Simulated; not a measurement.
# ZnHOF (Pnma): how G0W0 depends on its starting point, part 2 of 2

Aim: G0W0 for ZnHOF (Pnma) on several starting functionals, at one mesh, band count and screening cutoff.

G0W0 on several functionals, plane waves, PAW. Known limits of the many-body steps: not at the basis limit; d shell near the gap, gap tends to lie low; coarse k mesh.

So far. Step 2 (G0W0 on LDA): The gap on the mesh goes from 2.51 eV to 5.18 eV, a correction of +2.67 eV. Between the two edge states, bare exchange in place of the xc potential would open the gap by 11.57 eV, and correlation takes back 8.89 eV.

In doubt: masses and optical values from hybrid runs of this build are listed as unsure (step 4), which bears on the screening that GW takes from such a start.

### 3. G0W0 on PBE

One-shot GW remembers its start. Another functional's orbitals and levels show by how much.

This step: G0W0 on PBE, plane waves, PAW; PAW set soft_1.

input.yaml reads:

```yaml
crystal:
  lattice:
    - [10.228, 0.0, 0.0]
    - [0.0, 3.1125, 0.0]
    - [0.0, 0.0, 4.7165]
  atoms:
    - { symbol: Zn, position: [0.1282184739, 0.75, 0.524912331] }
    - { symbol: Zn, position: [0.3717815261, 0.25, 0.024912331] }
    - { symbol: Zn, position: [0.6282184739, 0.75, 0.975087669] }
    - { symbol: Zn, position: [0.8717815261, 0.25, 0.475087669] }
    - { symbol: H, position: [0.9141167078, 0.75, 0.9037693427] }
    - { symbol: H, position: [0.5858832922, 0.25, 0.4037693427] }
    - { symbol: H, position: [0.4141167078, 0.75, 0.5962306573] }
    - { symbol: H, position: [0.0858832922, 0.25, 0.0962306573] }
    - { symbol: O, position: [0.4418459365, 0.75, 0.795157278] }
    - { symbol: O, position: [0.0581540635, 0.25, 0.295157278] }
    - { symbol: O, position: [0.9418459365, 0.75, 0.704842722] }
    - { symbol: O, position: [0.5581540635, 0.25, 0.204842722] }
    - { symbol: F, position: [0.1935687898, 0.25, 0.8019459431] }
    - { symbol: F, position: [0.3064312102, 0.75, 0.3019459431] }
    - { symbol: F, position: [0.6935687898, 0.25, 0.6980540569] }
    - { symbol: F, position: [0.8064312102, 0.75, 0.1980540569] }
kpoints:
  mp_grid: { grid: [2, 4, 4] }
hamiltonian:
  xc: pbe
  pseudopotentials: { kind: paw, paw: { folder: soft_1 } }
scf:
  occupations: { method: fixed }
gw:
  n_empty_bands: 320
  ecut_chi: 96
  qp_bands: [v4, c4]
  qp_kpoints: band_edges
  screening: { model: contour_deformation }
```

The run is started by

```sh
$ dft run input.yaml --threads 2 --pin off --max-ram 92160MiB --backend cuda --events-out ev --progress --plain --runs-dir out --devices 1 --max-vram 13GiB
```

Numbers of over 12 decimals in the logs are rounded to 6 here.

The program printed:

```text
GPUs: using 1 of 1 available (devices: 1).
[...]
GPU FFT provider: cuFFT
GPU libraries: cuBLAS 13.8.2, cuFFT 12.4.0, cuSOLVER 12.3.4
Crystal: 16 atoms, lattice volume = 150.148 Å³
Basis set: ecut = 420 eV, 2935 PW (Γ)
Bands: 68, of which v1, the nominal top of the filled ones, is band 52 counted from 1 (51 counted from 0)
Symmetry: 8 space group operations
[...]
k-points: 18 of 32
[...]
GPU buffer pool allocated for 55296 grid points (all kernels)
[...]
SCF iter   1: F=—  HF=-18867.538464 eV  |F-HF|=—  |Δ(HF+E_count)|=         —  Δρ=2.35e-1  dr2=6.95e1  ethr=3.10e-3  ⟨swp⟩=4.4  Hψ=4777  notcnv=0  defer=241
[...]
SCF iter  11: F=-18847.363648 eV  HF=-18847.363648 eV  |F-HF|=2.36e-8  |Δ(HF+E_count)|=   5.23e-7  Δρ=3.07e-6  dr2=1.44e-8  ethr=9.62e-11  ⟨swp⟩=11.4  Hψ=5933  notcnv=0
SCF 1 converged in 11 iterations: F = -18847.363648 eV  dr2 = 1.44e-8
[...]
NSCF: frozen V_eff on 18 k-points
[...]
G₀W₀ screening: q 1/18
[... further progress lines ...]
SCF converged after 11 iterations
Free energy (F): -18847.363648 eV
[...]
Internal energy: -18847.363648 eV  (E = F + TS)
E sigma→0 (E₀):  -18847.363648 eV
Fermi energy:    4.682211 eV
[...]
--- Band table (eV; the first three rows and the last of 18) ---
  k-point 0: bands = [... 48 lower, 4.1826, 4.3496, 4.6118, 4.6822, 7.4080, 9.7264, 10.1339, 12.1429, ... 12 higher]
  k-point 1: bands = [... 48 lower, 4.1701, 4.3149, 4.5435, 4.6021, 8.2396, 10.0481, 10.4848, 11.6073, ... 12 higher]
  k-point 2: bands = [... 48 lower, 4.2394, 4.2394, 4.4911, 4.4911, 9.8494, 9.8494, 10.9658, 10.9658, ... 12 higher]
  k-point 17: bands = [... 48 lower, 3.9721, 3.9721, 3.9721, 3.9721, 11.9615, 11.9615, 11.9615, 11.9615, ... 12 higher]
[...]
0    49      4.1826   -36.2377     5.7950   -28.6952  0.7828     2.3924     2.4351  root
     0    50      4.3496   -35.4858     5.6980   -28.0960  0.7828     2.6179     2.6578  root
     0    51      4.6118   -33.3996     5.3503   -26.5349  0.7835     3.0671     3.0975  root
     0    52      4.6822   -33.4035     5.3375   -26.5771  0.7837     3.1644     3.1933  root
     0    53      7.4080    -9.5414    -3.5305   -14.0946  0.8498     8.4382     8.4308  root
     0    54      9.7264   -11.6910    -3.4738   -16.5569  0.8279    11.1369    11.1185  root
     0    55     10.1339   -11.6741    -3.5663   -16.6251  0.8305    11.5376    11.5186  root
     0    56     12.1429   -10.3577    -4.1610   -16.1192  0.8237    13.7756    13.7433  root
[...]
17    53     11.9615   -11.3272    -4.2117   -17.3098  0.8226    13.7709    13.7324  root
    17    54     11.9615   -11.3272    -4.2117   -17.3098  0.8226    13.7709    13.7324  root
    17    55     11.9615   -11.3272    -4.2117   -17.3098  0.8226    13.7709    13.7324  root
    17    56     11.9615   -11.3272    -4.2117   -17.3098  0.8226    13.7709    13.7324  root
```

Elapsed: 19 s, on 1 × NVIDIA H100 80GB HBM3 (shared by 6 runs) with 2 threads of AMD EPYC 7R13 (Zen 3), shared host; peak memory 1.8 GiB; 29 s of CPU time.

This step gave:

```yaml
bands_summed: 372
rpa_eps_infinity_on_this_mesh_eigenvalues: 2.724, 2.899, 2.952
plane_waves_in_the_screening_matrix: 335
q_points_in_the_mesh: 32
g0w0_gap_on_the_mesh: 5.238 eV
k_of_the_valence_top: 0, 0, 0
k_of_the_conduction_bottom: 0, 0, 0
starting_gap_on_the_mesh: 2.726 eV
z_at_the_valence_top: 0.7837
z_at_the_conduction_bottom: 0.8498
least_direct_g0w0_gap_on_the_computed_points: 5.238 eV
```

Against the run with 2×4×4 mesh, 320 empty bands, screening to 96 eV, PAW set soft_1 files on LDA, the gap moves by +0.06 eV, while the start moved by +0.22 eV.

### 4. G0W0 on HSE06

This step: G0W0 on HSE06, plane waves, PAW; PAW set soft_1.

input.yaml, as its differences from that of step 3:

```diff
@@ -25,3 +25,3 @@
 hamiltonian:
-  xc: pbe
+  xc: hse06
   pseudopotentials: { kind: paw, paw: { folder: soft_1 } }
```

The program printed:

```text
GPUs: using 1 of 1 available (devices: 1).
[...]
davidson cushion auto → on  (no smearing: the cushion is to keep the highest requested band from converging to the state above it; pin scf.eigensolver.cushion to override)
[...]
GPU FFT provider: cuFFT
GPU libraries: cuBLAS 13.8.2, cuFFT 12.4.0, cuSOLVER 12.3.4
Crystal: 16 atoms, lattice volume = 150.148 Å³
Basis set: ecut = 420 eV, 2935 PW (Γ)
[...]
0    55     10.7819   -10.5643    -3.3358   -15.0864  0.8656    11.9756    11.9681  root
     0    56     12.9430    -8.4081    -3.7197   -13.2893  0.8664    14.1127    14.1044  root
[...]
17    53     12.8766   -10.4242    -3.8286   -15.7032  0.8597    14.3401    14.3269  root
    17    54     12.8766   -10.4242    -3.8286   -15.7032  0.8597    14.3401    14.3269  root
    17    55     12.8766   -10.4242    -3.8286   -15.7032  0.8597    14.3401    14.3269  root
    17    56     12.8766   -10.4242    -3.8286   -15.7032  0.8597    14.3401    14.3269  root
[key lines of the parts left out:]
Free energy (F): -18846.695433 eV
Fermi energy:    3.246122 eV
```

Elapsed: 75 s, on 1 × NVIDIA H100 80GB HBM3 (shared by 6 runs) with 2 threads; peak memory 2.5 GiB.

Numbers from this step:

- bands summed: 372
- RPA ε∞ on this mesh (eigenvalues): 2.323, 2.395, 2.411
- plane waves in the screening matrix: 335
- G0W0 gap on the mesh: 6.196 eV
- k of the valence top: 0, 0, 0
- k of the conduction bottom: 0, 0, 0
- starting gap on the mesh: 4.729 eV
- least direct G0W0 gap on the computed points: 6.196 eV

Against the run with 2×4×4 mesh, 320 empty bands, screening to 96 eV, PAW set soft_1 files on PBE, the gap moves by +0.96 eV, while the start moved by +2.00 eV.

### 5. The starts together

All on the 2×4×4 mesh with 320 empty bands and screening to 96 eV. Times are wall times on 1 × NVIDIA H100 80GB HBM3 (shared by 6 runs) with 2 threads of AMD EPYC 7R13 (Zen 3), shared host, good to a factor of about two.

```csv
start,starting gap (eV),shift (eV),G0W0 gap (eV),RPA ε∞ (harmonic mean),"Z (valence, conduction)",time
LDA,2.51,+2.67,5.18,2.97,"0.78, 0.85",13 s
PBE,2.73,+2.51,5.24,2.85,"0.78, 0.85",19 s
HSE06,4.73,+1.47,6.20,2.38,"0.82, 0.88",75 s
```

The parts of the quasiparticle energy at the two band edges (eV; QP = start + Σx + Σc − Vxc):

```csv
run,edge,start,Σx,Σc,Vxc,Z,QP
LDA,valence top,4.28,-33.15,5.29,-26.57,0.78,3.00
LDA,conduction bottom,6.78,-9.72,-3.60,-14.71,0.85,8.18
PBE,valence top,4.68,-33.40,5.34,-26.58,0.78,3.19
PBE,conduction bottom,7.41,-9.54,-3.53,-14.09,0.85,8.43
HSE06,valence top,3.25,-31.58,4.47,-26.55,0.82,2.69
HSE06,conduction bottom,7.98,-8.81,-3.35,-13.06,0.88,8.88
```

For a hybrid start, Vxc holds its share of exact exchange.

### 6. Summary of results

```json
{
  "G0W0@LDA": "5.18 eV (start 2.51 eV)",
  "G0W0@PBE": "5.24 eV (start 2.73 eV)",
  "G0W0@HSE06": "6.20 eV (start 4.73 eV)",
  "known limits": "not at the basis limit; d shell near the gap, gap tends to lie low; coarse k mesh"
}
```

**Reading.** The starting gaps span 2.22 eV and the G0W0 gaps 1.02 eV. Between LDA and HSE06, 1.02 eV of the 2.22 eV survives, 46 %. HSE06 screens less than LDA (ε∞ 2.38 against 2.97). Of the 1.02 eV by which its G0W0 gap is higher, the correlation part gives +1.08 eV, and exchange with the one-particle terms, which follow the orbitals, −0.06 eV. The smallest correction, +1.47 eV, is on HSE06, the start nearest to reproducing itself. Bands and cutoff are finite, so the gap is not at the basis limit. The miss can reach some tenths of an eV and take either sign; the mesh is an error of its own. The 2×4×4 mesh is coarse for this cell (its supercell is 12 Å along the shortest edge). The RPA ε∞ on it, from the LDA start, is 2.81, 3.02 and 3.09; such meshes misread the long-range screening, most where the gap is narrow. A d shell, filled or nearly so, lies near the gap. One-shot GW converges very slowly in bands there, not always from below, and on a semilocal start the gap tends to come out low; starts rich in exact exchange can overshoot instead.

[Paths, hosts, dates, memory and timing lines, banners, echoed tables and standing remarks are left out of the program output.]

[Logs are printed without paths, hosts, clocks, repeated set-up lines and the standing remarks that a program may print on its own settings, such as how far it seeks lower states.]

[Runs of the session that timed out or met a known fault of the program may be left out.]

[Cells called generated may have been cut or substituted from an entry of the Crystallography Open Database or the Materials Project.]

[Hosts, paths, dates, database ids (printed as entryN), source tags and the programs' standing remarks are cut or masked in the printed files.]
